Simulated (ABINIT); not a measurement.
# CdS (Greenockite): Bethe-Salpeter spectra with ABINIT, part 2 of 2

Wanted: excitons and ε₂ of CdS (Greenockite), with cost.

ABINIT 10.8.3; PBE and many-body steps on it, plane waves. Known limits of the many-body steps: not at the basis limit; no spin-orbit coupling; coarse k mesh; bindings not settled in the k mesh.

So far. Step 11 (Empty states on the mesh, 6×6×4 mesh, 42 bands): On this mesh the gap is 1.493 eV.

The database entry behind the starting cell differs from later determinations by our own check (about 0.35 % long), so it need not match the best structure at ambient conditions.

### 12. Denser, shifted k mesh (6×6×4)

This step: Bethe-Salpeter equation on PBE with a scissors shift, plane waves, norm-conserving pseudopotentials.

run.abi

```
acell 3*1.0 Angstrom
rprim 
  4.149999999997 0.000000000001 0.000000000000
  -2.074999999999 3.594005425702 0.000000000000
  0.000000000000 0.000000000000 6.737000000000
ntypat 2
znucl 48 16
natom 4
typat 1 1 2 2
xred 
  0.333333333333 0.666666666667 0.000000000000
  0.666666666667 0.333333333333 0.500000000000
  0.333333333333 0.666666666667 0.375000000000
  0.666666666667 0.333333333333 0.875000000000
pp_dirpath "pseudos"
pseudos "Cd.upf, S.upf"
ecut 47
ngkpt 6 6 4
nshiftk 1
shiftk 0.11 0.21 0.31
kptopt 3
chksymbreak 0
istwfk *1
occopt 1
irdwfk 1
optdriver 99
bs_calctype 1
mbpt_sciss 0.830 eV
bs_loband 21
nband 31
bs_exchange_term 1
bs_coulomb_term 21
bs_coupling 0
bs_algorithm 2
bs_freq_mesh 0 8 0.05 eV
zcut 0.15 eV
ecuteps 3
ecutwfn 23.5
inclvkb 2
mdf_epsinf 13.89
irdden 1
bs_haydock_niter 300
bs_haydock_tol -0.02 0
indata_prefix "in"
outdata_prefix "out"
tmpdata_prefix "tmp"
```

On the command line:

```console
$ OMP_NUM_THREADS=1 mpirun -n 4 abinit run.abi > log
```

The job ended after 9.2 min (4 MPI ranks of Intel Xeon 6975P-C (Granite Rapids), shared host; peak memory 5.7 GiB; 37 min of CPU time).

Numbers from this step:

```
direct gap of the transition levels : 2.323 eV
transitions in the window           : 4320
Coulomb term of one mesh cell       : 0.1208 eV
```

Mean over the three Cartesian directions of q; broadening 0.15 eV; transition window only. Limits: finite bands, cutoff and mesh; no spin-orbit coupling; exciton not shown settled in the k mesh. The ε₂ by photon energy; read off at these points:

| photon energy (eV) | BSE | no electron-hole interaction | Kohn-Sham, no shift |
| --- | --- | --- | --- |
| 0.00 | 0 | 0 | 0 |
| 0.20 | 0.0125 | 0.00963 | 0.022 |
| 0.40 | 0.0257 | 0.0196 | 0.0463 |
| 0.60 | 0.0401 | 0.0304 | 0.0767 |
| 0.80 | 0.0567 | 0.0427 | 0.120 |
| 1.00 | 0.077 | 0.0572 | 0.196 |
| 1.20 | 0.104 | 0.0754 | 0.377 |
| 1.40 | 0.142 | 0.100 | 1.02 |
| 1.60 | 0.205 | 0.137 | 1.35 |
| 1.80 | 0.334 | 0.203 | 1.25 |
| 2.00 | 0.710 | 0.355 | 1.31 |
| 2.20 | 1.85 | 0.882 | 1.58 |
| 2.40 | 1.48 | 1.47 | 1.63 |
| 2.60 | 1.78 | 1.22 | 2.10 |
| 2.80 | 1.76 | 1.36 | 2.06 |
| 3.00 | 2.16 | 1.53 | 2.31 |
| 3.20 | 2.46 | 1.62 | 2.36 |
| 3.40 | 2.85 | 2.05 | 2.40 |
| 3.60 | 2.82 | 2.09 | 3.60 |
| 3.80 | 3.24 | 2.25 | 3.89 |
| 4.00 | 3.07 | 2.41 | 4.23 |
| 4.20 | 4.39 | 2.31 | 6.10 |
| 4.40 | 5.35 | 3.42 | 6.43 |
| 4.60 | 5.27 | 3.93 | 6.50 |
| 4.80 | 7.13 | 4.09 | 6.65 |
| 4.90 | 7.88 | 4.78 | 6.54 |
| 5.00 | 7.61 | 5.84 | 6.52 |
| 5.20 | 6.73 | 6.48 | 5.78 |
| 5.40 | 6.35 | 6.48 | 5.70 |
| 5.60 | 5.80 | 6.65 | 6.33 |
| 5.80 | 5.30 | 6.52 | 5.69 |
| 6.00 | 4.49 | 5.98 | 4.94 |
| 6.20 | 4.97 | 5.57 | 6.41 |
| 6.40 | 4.63 | 6.28 | 7.73 |
| 6.60 | 3.50 | 5.95 | 8.15 |
| 6.80 | 3.98 | 4.89 | 7.40 |
| 7.00 | 5.13 | 6.14 | 6.40 |
| 7.20 | 5.72 | 7.61 | 6.04 |
| 7.35 | 5.92 | 8.07 | 5.70 |
| 7.40 | 5.86 | 8.14 | 5.55 |
| 7.60 | 5.28 | 7.59 | 5.38 |
| 7.80 | 4.92 | 6.48 | 5.27 |

### 13. First band above the last

run.abi, as its differences from that of step 12:

```diff
@@ -17,6 +17,6 @@
 ecut 47
-ngkpt 6 6 4
+ngkpt 3 3 2
 nshiftk 1
-shiftk 0.11 0.21 0.31
-kptopt 3
+shiftk 0 0 0
+kptopt 1
 chksymbreak 0
@@ -28,17 +28,14 @@
 mbpt_sciss 0.830 eV
-bs_loband 21
-nband 31
+bs_loband 29
+nband 28
 bs_exchange_term 1
-bs_coulomb_term 21
+bs_coulomb_term 11
 bs_coupling 0
-bs_algorithm 2
-bs_freq_mesh 0 8 0.05 eV
+bs_algorithm 1
+bs_freq_mesh 0 5 0.05 eV
 zcut 0.15 eV
-ecuteps 3
+ecuteps 4
 ecutwfn 23.5
 inclvkb 2
-mdf_epsinf 13.89
-irdden 1
-bs_haydock_niter 300
-bs_haydock_tol -0.02 0
+irdscr 1
 indata_prefix "in"
```

Wall time 1.7 s (4 MPI ranks); peak memory 0.15 GiB.

The run stopped with an error after 1.7 s.

The program's words: Wrong number of transitions: my_hsize= 0

The fault put into this input: a window without a filled band.

### 14. The runs together

Times are wall times on 4 MPI ranks of Intel Xeon 6975P-C (Granite Rapids), shared host, good to a factor of about two.

| run | mesh | transitions | broadening (eV) | direct gap (eV) | lowest state (eV) | binding (eV) | mesh cell's term (eV) | tallest peak (eV) | height | time |
| --- | --- | --- | --- | --- | --- | --- | --- | --- | --- | --- |
| excitons | 3×3×2 | 432 | 0.15 | 2.005 | 1.794 | 0.211 | 0.242 | 1.80 | 36.6 | 9.2 s |
| triplet (no exchange term) | 3×3×2 | 216 | 0.15 | 2.005 | 1.759 | 0.246 | 0.242 | - | - | 4.8 s |
| beyond Tamm-Dancoff | 3×3×2 | 216 | 0.15 | 2.005 | 1.790 | 0.215 | 0.242 | 1.80 | 35.3 | 6.6 s |
| model screening | 3×3×2 | 432 | 0.15 | 2.005 | - | - | 0.242 | 1.80 | 33.4 | 9.9 s |
| denser, shifted k mesh (6×6×4) | 6×6×4 | 4320 | 0.15 | 2.323 | - | - | 0.121 | 4.90 | 7.88 | 9.1 min |
| denser, shifted k mesh (6×6×4) | 6×6×4 | 4320 | 0.15 | 2.323 | - | - | 0.121 | 4.90 | 7.88 | 9.2 min |

### 15. Outcome

- excitons: lowest state 1.794 eV (not settled in the k mesh)
- triplet (no exchange term): lowest state 1.759 eV (not settled in the k mesh)
- beyond Tamm-Dancoff: lowest state 1.790 eV (not settled in the k mesh)
- model screening: tallest peak 1.8 eV
- denser, shifted k mesh (6×6×4): tallest peak 4.9 eV
- denser, shifted k mesh (6×6×4): tallest peak 4.9 eV

What this shows: On the 3×3×2 mesh the lowest exciton lies at 1.794 eV, 0.211 eV below the direct gap; one cell of the mesh carries a screened Coulomb term of 0.24 eV by a cubic estimate, rough for this lattice, so this binding is not shown settled. Triplet (no exchange term), against «excitons (3×3×2)»: the lowest state moves by −0.034 eV (keys changed: nband, bs_exchange_term and bs_freq_mesh). Triplets are dark. Beyond Tamm-Dancoff, against «excitons (3×3×2)»: the lowest state stays within 0.01 eV (keys changed: nband, bs_coupling and bs_freq_mesh). Model screening, against «excitons (3×3×2)»: the tallest peak stays (keys changed: bs_coulomb_term, bs_algorithm, irdscr, mdf_epsinf, irdden, bs_haydock_niter and bs_haydock_tol). Denser, shifted k mesh (6×6×4), against «model screening (3×3×2)»: the tallest peak goes from 1.80 eV to 4.90 eV (keys changed: ngkpt, shiftk, kptopt, nband, ecuteps and the band window). Denser, shifted k mesh (6×6×4), against «denser, shifted k mesh (6×6×4)»: the tallest peak stays. For «beyond Tamm-Dancoff» the program prints the energy to 0.01 eV alone, so further digits and smaller shifts mean nothing. A rigid shift treats all transitions alike. In the G0W0 table the openings from the upper filled bands to the empty bands at the same k run from +0.83 to +0.97 eV (median +0.90), where the shift is +0.83 eV, so peaks stand off by such differences. Lines within a few meV of each other can be one level split by numerical noise, or distinct levels. Screening is static and electronic alone, and only transitions inside the band window count. The 3×3×2 mesh is coarse for this cell, which bears on the long-range parts of exchange and screening. The many-body steps are scalar-relativistic: spin-orbit coupling is not in them.

[Paths, hosts, dates, memory and timing lines, banners, echoed tables and standing remarks are left out of the program output.]

[Logs are printed without paths, hosts, clocks, repeated set-up lines and the standing remarks that a program may print on its own settings, such as how far it seeks lower states.]

[Runs of the session that timed out or met a known fault of the program may be left out.]

[Hosts, paths, dates, database ids (printed as entryN), source tags and the programs' standing remarks are cut or masked in the printed files.]

[G0W0 gaps are taken among the corrected bands and points alone; a level outside them can change the order at an edge.]

[Where the unnamed code stands beside ABINIT at settings called matched, ABINIT's density can come from a denser mesh and the files from another edition; pairs whose starting gaps differed by over 0.03 eV were left out, so agreement reads better than it is.]
